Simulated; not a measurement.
## V_Be (site 1) (0) in a 120-atom cell of Be3N2 (P6_3/mmc)

How does the lattice of Be3N2 (P6_3/mmc) respond to V_Be (site 1) at charge 0, and which states lie at the filling edge? The model is a cell of 120 host atoms with 1 Be taken out.

Method: plane-wave PAW DFT, PBEsol and r2SCAN; relaxation and single points of a defect supercell.

## Step 1: The structure

The cell holds 119 atoms: 71 Be and 48 N. Cell: a = 9.829 Å, b = 9.829 Å, c = 9.710 Å, α = 90.0°, β = 90.0°, γ = 120.0°. It derives from Be3N2 (space group P6_3/mmc). Nearest the centre at fractional (0.500, 0.667, 0.578): N117 at 1.67 Å, N111 at 1.81 Å, N54 at 1.81 Å, N112 at 1.81 Å, Be100 at 2.23 Å, Be42 at 2.23 Å, Be99 at 2.23 Å, Be105 at 2.34 Å.

Screening for the image-charge correction: ε∞ = (4.54, 4.54, 5.47), ε0 = (11.71, 11.71, 32.82), from a response run on this crystal (DFPT, PBEsol) at that run's own cell.

The cell's shortest repeat is 9.7 Å.

## Step 2: Geometry, PBEsol

Each atom starts 0.05 Å or so off its site in a random direction: a symmetric start keeps its symmetry, and would miss off-centre moves and Jahn–Teller distortions. Forces are taken at one point at (¼, ¼, ¼).

A first try with fixed occupations did not converge (60 cycles in all, 49 s). This run has a Fermi–Dirac width of 0.01 eV.

Contents of q0.relax_smeared/input.yaml:

```yaml
crystal:
  lattice:
    - [4.25594168, 2.45716908, 0.0]
    - [-4.25594168, 2.45716908, 0.0]
    - [0.0, 0.0, 9.71005664]
  atoms:
    - { symbol: Be, position: [0.0, 0.66666667, 0.07824696] }
    - { symbol: Be, position: [0.33333333, 0.33333333, 0.07824696] }
    - { symbol: Be, position: [0.66666667, 0.0, 0.07824696] }
    - { symbol: Be, position: [0.0, 0.33333333, 0.57824696] }
    - { symbol: Be, position: [0.33333333, 0.0, 0.57824696] }
    - { symbol: Be, position: [0.66666667, 0.66666667, 0.57824696] }
    - { symbol: Be, position: [0.0, 0.33333333, 0.92175304] }
    - { symbol: Be, position: [0.33333333, 0.0, 0.92175304] }
    - { symbol: Be, position: [0.66666667, 0.66666667, 0.92175304] }
    - { symbol: Be, position: [0.0, 0.66666667, 0.42175304] }
    - { symbol: Be, position: [0.33333333, 0.33333333, 0.42175304] }
    - { symbol: Be, position: [0.66666667, 0.0, 0.42175304] }
    - { symbol: Be, position: [0.0, 0.0, 0.25] }
    - { symbol: Be, position: [0.33333333, 0.66666667, 0.25] }
    - { symbol: Be, position: [0.66666667, 0.33333333, 0.25] }
    - { symbol: Be, position: [0.0, 0.0, 0.75] }
    - { symbol: Be, position: [0.33333333, 0.66666667, 0.75] }
    - { symbol: Be, position: [0.66666667, 0.33333333, 0.75] }
    - { symbol: "N", position: [0.0, 0.0, 0.0] }
    - { symbol: "N", position: [0.33333333, 0.66666667, 0.0] }
    - { symbol: "N", position: [0.66666667, 0.33333333, 0.0] }
    - { symbol: "N", position: [0.0, 0.0, 0.5] }
    - { symbol: "N", position: [0.33333333, 0.66666667, 0.5] }
    - { symbol: "N", position: [0.66666667, 0.33333333, 0.5] }
    - { symbol: "N", position: [0.0, 0.66666667, 0.25] }
    - { symbol: "N", position: [0.33333333, 0.33333333, 0.25] }
    - { symbol: "N", position: [0.66666667, 0.0, 0.25] }
    - { symbol: "N", position: [0.0, 0.33333333, 0.75] }
    - { symbol: "N", position: [0.33333333, 0.0, 0.75] }
    - { symbol: "N", position: [0.66666667, 0.66666667, 0.75] }
  supercell: [2, 2, 1]
  defects: [{ vacancy: 93 }]
basis:
  ecutwfc: 420
  xc_grid: 2
hamiltonian:
  xc: pbesol
kpoints:
  mp_grid: { grid: [1, 1, 1], shift: [0.25, 0.25, 0.25] }
scf:
  occupations: { method: fermi_dirac, width: 0.01 }
  max_iter: 60
output:
  forces: true
  charged_corrections:
    epsilon: [4.54, 4.54, 5.47]
    static_epsilon: [11.71, 11.71, 32.82]
relax:
  f_tol: 0.02
  max_steps: 80
  random_displacement: { amplitude: 0.05, seed: 6052 }
checkpoint:
  write: "../q0.relax_smeared.run"
  compress: false
  write_wavefunctions: true
  write_every: 100000
```

Started as:

```console
$ dft run input.yaml --threads 4 --pin off --max-ram 7536MiB --backend cpu --events-out ev --progress --plain --runs-dir out
```

Numbers of over 12 decimals in the logs are rounded to 6 here.

The log of the run:

```text
[... repeated set-up lines and file paths are left out, and long positions are rounded to six places ...]
Engine: dft, aarch64-unknown-linux-gnu
Pseudopotentials: kind: paw
Pseudopotential: Be, paw, valence charge 2, recommended cutoff 420 eV (normal), Be.paw
Pseudopotential: N, paw, valence charge 5, recommended cutoff 420 eV (normal), N.paw
Functional definition: PBEsol
  exchange = pbesol_x
  correlation = pbesol_c
Crystal: 119 atoms, lattice volume = 812.349 Å³
Basis set: ecut = 420 eV, 15933 PW (Γ), exchange–correlation on 144×144×144 points (8 copies of the dense FFT grid, shifted against one another)
Bands: 310, of which v1, the nominal top of the filled ones, is band 191 counted from 1 (190 counted from 0)
Symmetry: 1 space group operations
k-points: 1
Non-local potential: Be, projectors of the file, l = 0: 2, l = 1: 2, l = 2: 1
Non-local potential: N, projectors of the file, l = 0: 2, l = 1: 2, l = 2: 1
PAW form: soft (Blöchl's): semilocal exchange-correlation on the pseudo side does not see the compensation charge
PAW frozen core: Be, regenerated for the run's functional, and the local potential with it (the file was generated under x = pbe(κ = 0.804, μ = 0.219515), c = pbe(β = 0.066725))
PAW frozen core: N, regenerated for the run's functional, and the local potential with it (the file was generated under x = pbe(κ = 0.804, μ = 0.219515), c = pbe(β = 0.066725))
PAW one-centre angular grid: Be, 110 points (default); XC on 64 Gauss nodes
PAW one-centre angular grid: N, 110 points (default); XC on 64 Gauss nodes
Initial density: superposition of atomic densities (neutral atoms: chi_scale 0, normalization atom), corrected by the library's trained network
Initial wavefunctions: pseudopotential atomic-orbital guess
Functional: x = pbesol(κ = 0.804, μ = 0.123457), c = pbesol(β = 0.046)
SCF iter   1: F=—  HF=-24707.584261 eV  |F-HF|=—  |Δ(HF+E_count)|=         —  Δρ=1.77e-2  dr2=3.65e0  ethr=1.77e-3  ⟨swp⟩=6.0  Hψ=1608  notcnv=0  defer=104
preconditioner: auto → Resta (q_TF=auto, 2.406 Å⁻¹)  ε∞=4.0  [insulator: Δε(μ)=0.159 eV  Ē_g=14.793 eV  σ=0.010 eV  W_gap=1.00  n_scr=198 (ndim 8)  ℏωp=25.5 eV  f_vac=0.000  D(μ)=0.14/eV (n_scr^D=0)  ε∞_Penn≈4.0]
SCF iter   2: F=—  HF=-24707.140486 eV  |F-HF|=—  |Δ(HF+E_count)|=   4.44e-1  Δρ=1.43e-2  dr2=1.79e0  ethr=9.55e-4  ⟨swp⟩=2.0  Hψ=502  notcnv=0  defer=109
SCF iter   3: F=—  HF=-24707.052227 eV  |F-HF|=—  |Δ(HF+E_count)|=   8.83e-2  Δρ=8.03e-3  dr2=7.37e-1  ethr=4.69e-4  ⟨swp⟩=1.0  Hψ=201  notcnv=0  defer=109
SCF iter   4: F=—  HF=-24707.013038 eV  |F-HF|=—  |Δ(HF+E_count)|=   3.92e-2  Δρ=4.61e-3  dr2=2.03e-1  ethr=1.93e-4  ⟨swp⟩=1.0  Hψ=201  notcnv=0  defer=109
SCF iter   5: F=—  HF=-24707.004829 eV  |F-HF|=—  |Δ(HF+E_count)|=   8.21e-3  Δρ=2.74e-3  dr2=7.11e-2  ethr=5.32e-5  ⟨swp⟩=1.0  Hψ=201  notcnv=0  defer=109
SCF iter   6: F=—  HF=-24707.001333 eV  |F-HF|=—  |Δ(HF+E_count)|=   3.50e-3  Δρ=8.78e-4  dr2=9.74e-3  ethr=1.86e-5  ⟨swp⟩=1.0  Hψ=201  notcnv=0  defer=109
SCF iter   7: F=—  HF=-24707.000359 eV  |F-HF|=—  |Δ(HF+E_count)|=   9.75e-4  Δρ=6.60e-4  dr2=4.96e-3  ethr=2.55e-6  ⟨swp⟩=1.0  Hψ=310  notcnv=0  defer=109
SCF iter   8: F=—  HF=-24707.000139 eV  |F-HF|=—  |Δ(HF+E_count)|=   2.20e-4  Δρ=3.79e-4  dr2=1.60e-3  ethr=1.30e-6  ⟨swp⟩=1.0  Hψ=201  notcnv=0  defer=109
SCF iter   9: F=—  HF=-24707.000107 eV  |F-HF|=—  |Δ(HF+E_count)|=   3.23e-5  Δρ=1.90e-4  dr2=4.42e-4  ethr=4.18e-7  ⟨swp⟩=1.0  Hψ=201  notcnv=0  defer=109
SCF iter  10: F=—  HF=-24707.000091 eV  |F-HF|=—  |Δ(HF+E_count)|=   1.51e-5  Δρ=5.82e-5  dr2=5.32e-5  ethr=1.16e-7  ⟨swp⟩=1.0  Hψ=201  notcnv=0  defer=109
SCF iter  11: F=—  HF=-24707.000090 eV  |F-HF|=—  |Δ(HF+E_count)|=   1.41e-6  Δρ=4.12e-5  dr2=2.36e-5  ethr=1.39e-8  ⟨swp⟩=1.0  Hψ=201  notcnv=0  defer=109
SCF iter  12: F=-24707.000085 eV  HF=-24707.000089 eV  |F-HF|=4.48e-6  |Δ(HF+E_count)|=   8.24e-7  Δρ=1.71e-5  dr2=4.86e-6  ethr=2.62e-9  ⟨swp⟩=2.0  Hψ=663  notcnv=0
SCF 1 converged in 12 iterations: F = -24707.000085 eV  dr2 = 4.86e-6
  greatest PAW one-centre occupation: 0.795 electrons in one spin orbital (limit 2), on the N atom at site 116 (counted from 0), in its partial waves of l = 0
relax step   1: F+E_penalty+E_count = -24707.00008473 eV  Δ(F+E_penalty+E_count) = +0.000e0 eV  max|allowed force component| = 2.344e0 eV/Å  Δτ_max = 0.0000 Å  (12 SCF iters, dr2 threshold 1.00e-5 eV, accepted)
[... the SCF cycles and remarks between the steps are left out from here to the last step ...]
relax step   2: F+E_penalty+E_count = -24709.72864956 eV  Δ(F+E_penalty+E_count) = -2.729e0 eV  max|allowed force component| = 1.245e0 eV/Å  Δτ_max = 0.1218 Å  (8 SCF iters, dr2 threshold 1.00e-4 eV, accepted)
relax step   3: F+E_penalty+E_count = -24711.10921287 eV  Δ(F+E_penalty+E_count) = -1.381e0 eV  max|allowed force component| = 1.030e0 eV/Å  Δτ_max = 0.2000 Å  (8 SCF iters, dr2 threshold 9.68e-5 eV, accepted)
relax step   4: F+E_penalty+E_count = -24711.30928115 eV  Δ(F+E_penalty+E_count) = -2.001e-1 eV  max|allowed force component| = 3.726e-1 eV/Å  Δτ_max = 0.2000 Å  (6 SCF iters, dr2 threshold 1.00e-4 eV, accepted)
relax step   5: F+E_penalty+E_count = -24711.38216000 eV  Δ(F+E_penalty+E_count) = -7.288e-2 eV  max|allowed force component| = 3.485e-1 eV/Å  Δτ_max = 0.1530 Å  (6 SCF iters, dr2 threshold 1.82e-5 eV, accepted)
relax step   6: F+E_penalty+E_count = -24711.39980458 eV  Δ(F+E_penalty+E_count) = -1.764e-2 eV  max|allowed force component| = 3.734e-1 eV/Å  Δτ_max = 0.0795 Å  (6 SCF iters, dr2 threshold 1.59e-5 eV, accepted)
relax step   7: F+E_penalty+E_count = -24711.39471119 eV  Δ(F+E_penalty+E_count) = +5.093e-3 eV  max|allowed force component| = 5.226e-1 eV/Å  Δτ_max = 0.0654 Å  (6 SCF iters, dr2 threshold 1.00e-4 eV, rejected (line search))
relax step   8: F+E_penalty+E_count = -24711.41430191 eV  Δ(F+E_penalty+E_count) = -1.450e-2 eV  max|allowed force component| = 1.987e-1 eV/Å  Δτ_max = 0.0327 Å  (6 SCF iters, accepted)
relax step   9: F+E_penalty+E_count = -24711.42076836 eV  Δ(F+E_penalty+E_count) = -6.466e-3 eV  max|allowed force component| = 1.482e-1 eV/Å  Δτ_max = 0.0189 Å  (6 SCF iters, dr2 threshold 1.12e-5 eV, accepted)
relax step  10: F+E_penalty+E_count = -24711.42183990 eV  Δ(F+E_penalty+E_count) = -1.072e-3 eV  max|allowed force component| = 1.802e-2 eV/Å  Δτ_max = 0.0068 Å  (6 SCF iters, dr2 threshold 6.22e-6 eV, accepted)
iter 1 solved again at ethr=5.19e-12 eV; its pass at ethr=3.10e-3 eV (dr2=1.98e-8 eV) is discarded
SCF iter   1: F=—  HF=-24711.421423 eV  |F-HF|=—  |Δ(HF+E_count)|=         —  Δρ=2.25e-6  dr2=2.20e-8  ethr=5.19e-12  ⟨swp⟩=2.0  Hψ=1044  notcnv=0  defer=111
SCF iter   2: F=—  HF=-24711.421840 eV  |F-HF|=—  |Δ(HF+E_count)|=   4.17e-4  Δρ=1.13e-6  dr2=6.16e-9  ethr=5.19e-12  ⟨swp⟩=2.0  Hψ=1015  notcnv=0
iter 3 did not close the SCF: its close was put off for the readings that it lacked (scf_convergence_deferred on its scf_iter line)
SCF iter   3: F=-24711.421840 eV  HF=-24711.421840 eV  |F-HF|=8.33e-10  |Δ(HF+E_count)|=  3.24e-10  Δρ=7.40e-7  dr2=2.62e-9  ethr=1.61e-12  ⟨swp⟩=1.0  Hψ=199  notcnv=0  defer=111
iter 4 did not close the SCF: its close was put off for the readings that it lacked (scf_convergence_deferred on its scf_iter line)
SCF iter   4: F=-24711.421840 eV  HF=-24711.421840 eV  |F-HF|=6.91e-11  |Δ(HF+E_count)|=  2.91e-11  Δρ=2.72e-7  dr2=3.30e-10  ethr=1.00e-12  ⟨swp⟩=2.0  Hψ=379  notcnv=0  defer=111
iter 5 did not close the SCF: its close was put off for the readings that it lacked (scf_convergence_deferred on its scf_iter line)
SCF iter   5: F=-24711.421840 eV  HF=-24711.421840 eV  |F-HF|=2.55e-11  |Δ(HF+E_count)|=  1.46e-11  Δρ=6.04e-8  dr2=2.12e-11  ethr=1.00e-12  ⟨swp⟩=1.0  Hψ=199  notcnv=0  defer=111
iter 6 did not close the SCF: its close was put off for the readings that it lacked (scf_convergence_deferred on its scf_iter line)
SCF iter   6: F=-24711.421840 eV  HF=-24711.421840 eV  |F-HF|=1.46e-11  |Δ(HF+E_count)|=  1.09e-11  Δρ=2.48e-8  dr2=3.26e-12  ethr=1.00e-12  ⟨swp⟩=1.0  Hψ=199  notcnv=0  defer=111
SCF iter   7: F=-24711.421840 eV  HF=-24711.421840 eV  |F-HF|=3.64e-12  |Δ(HF+E_count)|=  3.64e-12  Δρ=1.42e-8  dr2=8.24e-13  ethr=1.00e-12  ⟨swp⟩=1.0  Hψ=513  notcnv=0
SCF 11 converged in 7 iterations: F = -24711.421840 eV  dr2 = 8.24e-13
relax step  11: F+E_penalty+E_count = -24711.42183990 eV  Δ(F+E_penalty+E_count) = -5.602e-10 eV  max|allowed force component| = 1.800e-2 eV/Å  Δτ_max = 0.0000 Å  (7 SCF iters, accepted)
NSCF: frozen V_eff on 1 k-points
the band table was solved once a step of the walk had ended and its energy, with any forces and stress, was formed, with the checks that follow a solve (1486 applications of the Hamiltonian). They found nothing against the state; [...]
SCF converged after 7 iterations
Free energy (F): -24711.421840 eV
Harris-Foulkes:  -24711.421840 eV  (|F-HF|=3.64e-12)
Internal energy: -24711.421840 eV  (E = F + TS)
E sigma→0 (E₀):  -24711.421840 eV
Entropy (-TS):   -0.000000 eV (-0.000 meV/atom)
Fermi energy:    7.559312 eV
--- Per-component energies (eV) ---
  E_band       = 629.669846
  E_kinetic    = 7930.278215
  E_local      = -9751.616359  (includes V_loc(G=0)·N_el)
  E_nonlocal   = 2515.835094
  E_hartree    = 3089.204084
  E_xc         = -4310.292459
  E_vxc        = -5205.382537  (∫ρ·V_xc dr)
  E_paw        = -9961.565106  (= ΣΔE_a)
  E_vpaw       = -1037.857342  (= ΣTr[D̂ρ^β])
  E_aug_tail   = 0.004630  (compensation charges beyond the density's cutoff)
  E_ewald      = -14225.295407
  E_core_change = 2.025468  (= ΣΔE_core)
  E_smearing   = -0.000000  (= −TS)
  E_closure    = 0.000000  (closes the sum)
  Σ components = -24711.421840   (vs F -24711.421840, Δ=0.00e0)
--- Forces (eV/Å), atoms counted from 1 ---
  atom   1  Be    -0.00295680    -0.00149070    -0.00277084
  atom   2  Be     0.00227835     0.00015259    -0.00270294
  [... 39 atoms left out ...]
  atom  42  Be    -0.00049543    -0.00072657     0.00512346
  [... 5 atoms left out ...]
  atom  48  Be    -0.01046989    -0.00382777    -0.00186925
  [... 5 atoms left out ...]
  atom  54  N      0.00200133    -0.00252232    -0.00012991
  [... 44 atoms left out ...]
  atom  99  Be     0.00288752    -0.00259869     0.00000064
  atom 100  Be    -0.00148731    -0.00090511     0.00019309
  [... 4 atoms left out ...]
  atom 105  Be    -0.00264290     0.00154157     0.00459708
  atom 106  Be    -0.00708051     0.01698181    -0.00456181
  [... 4 atoms left out ...]
  atom 111  N     -0.00239663    -0.00035275     0.00393454
  atom 112  N      0.00045838     0.00670199    -0.01610754
  [... 4 atoms left out ...]
  atom 117  N      0.01161474    -0.01800342    -0.00094669
  [... 2 atoms left out ...]
  max |Σ_I F_I| component: 1.19e-5 eV/Å
--- Band table (eV) ---
  k-point 0: bands = ["-8.3125", "-8.0670", "-8.0031", "-7.9199", [... 302 left out ...] "19.3373", "19.4281", "19.4353", "19.4940"]
--- Relaxed structure (11 steps of the walk, 10 accepted, 0 SCFs on fresh bases) ---
  F+E_penalty+E_count = -24711.42183990 eV   max|allowed force component| = 1.800e-2 eV/Å
  atoms:
    - { symbol: Be, position: [0.006145, 0.335973, 0.077190] }
    - { symbol: Be, position: [0.169822, 0.172463, 0.077219] }
    [... 39 atoms left out ...]
    - { symbol: Be, position: [0.348002, 0.514255, 0.432469] }
    [... 5 atoms left out ...]
    - { symbol: Be, position: [0.339954, 0.660810, 0.707601] }
    [... 5 atoms left out ...]
    - { symbol: N, position: [0.323629, 0.665849, 0.506486] }
    [... 44 atoms left out ...]
    - { symbol: Be, position: [0.500046, 0.816234, 0.433350] }
    - { symbol: Be, position: [0.649919, 0.666277, 0.433292] }
    [... 4 atoms left out ...]
    - { symbol: Be, position: [0.494724, 0.506207, 0.707425] }
    - { symbol: Be, position: [0.657529, 0.823603, 0.710411] }
    [... 4 atoms left out ...]
    - { symbol: N, position: [0.499616, 0.489890, 0.506491] }
    - { symbol: N, position: [0.677312, 0.843521, 0.505450] }
    [... 4 atoms left out ...]
    - { symbol: N, position: [0.503690, 0.670046, 0.761006] }
    [... 2 atoms left out ...]
```

It took 2.9 min on 4 threads of Arm Neoverse V1, shared host; peak memory 1.7 GiB; 11 min of CPU time.

The steps of the relaxation:

| step | energy less that of the first step (eV) | largest force component (eV/Å) |
| --- | --- | --- |
| 1 | 0.0000 | 2.3445 |
| 2 | -2.7286 | 1.2447 |
| 3 | -4.1091 | 1.0304 |
| 4 | -4.3092 | 0.3726 |
| 5 | -4.3821 | 0.3485 |
| 6 | -4.3997 | 0.3734 |
| 7 | -4.3946 | 0.5226 |
| 8 | -4.4142 | 0.1987 |
| 9 | -4.4207 | 0.1482 |
| 10 | -4.4218 | 0.0180 |
| 11 | -4.4218 | 0.0180 |

Relaxation step 7 was tried and not accepted.

The atoms that moved most (Å, from the sites as typed, ahead of the random displacement, the mean shift of all atoms taken out):

| atom | dx | dy | dz | length |
| --- | --- | --- | --- | --- |
| Be105 | -0.101 | 0.005 | -0.413 | 0.425 |
| Be48 | 0.102 | 0.004 | -0.411 | 0.424 |
| Be106 | 0.001 | -0.092 | -0.384 | 0.395 |
| Be14 | 0.000 | 0.026 | 0.233 | 0.234 |
| Be104 | -0.023 | -0.006 | 0.233 | 0.234 |
| Be73 | 0.023 | -0.006 | 0.231 | 0.232 |
| Be100 | -0.143 | -0.084 | 0.113 | 0.200 |
| Be99 | 0.142 | -0.083 | 0.113 | 0.200 |

The largest force component ends at 0.0180 eV/Å, within the tolerance of 0.02 eV/Å. The energy fell by 4.42 eV, counted from the randomly displaced start.

The atoms nearest to the centre after the run:

| atom | distance (Å) |
| --- | --- |
| N117 | 1.775 |
| N54 | 1.865 |
| N111 | 1.870 |
| N112 | 1.879 |
| Be48 | 1.991 |
| Be105 | 1.995 |
| Be106 | 2.009 |
| Be99 | 2.035 |
| Be100 | 2.039 |
| Be42 | 2.060 |

[end of part 1 of 2]

[Logs are printed without paths, hosts, clocks, repeated set-up lines and the standing remarks that a program may print on its own settings, such as how far it seeks lower states.]

[Hosts, paths, dates, database ids (printed as entryN), source tags and the programs' standing remarks are cut or masked in the printed files.]

[A defect's name tells the site on which it was built; relaxed atoms can leave that site.]

[For some hosts the program warned that the k-mesh of the response run may be too coarse for force constants and the static dielectric constant; such warnings are not shown here.]
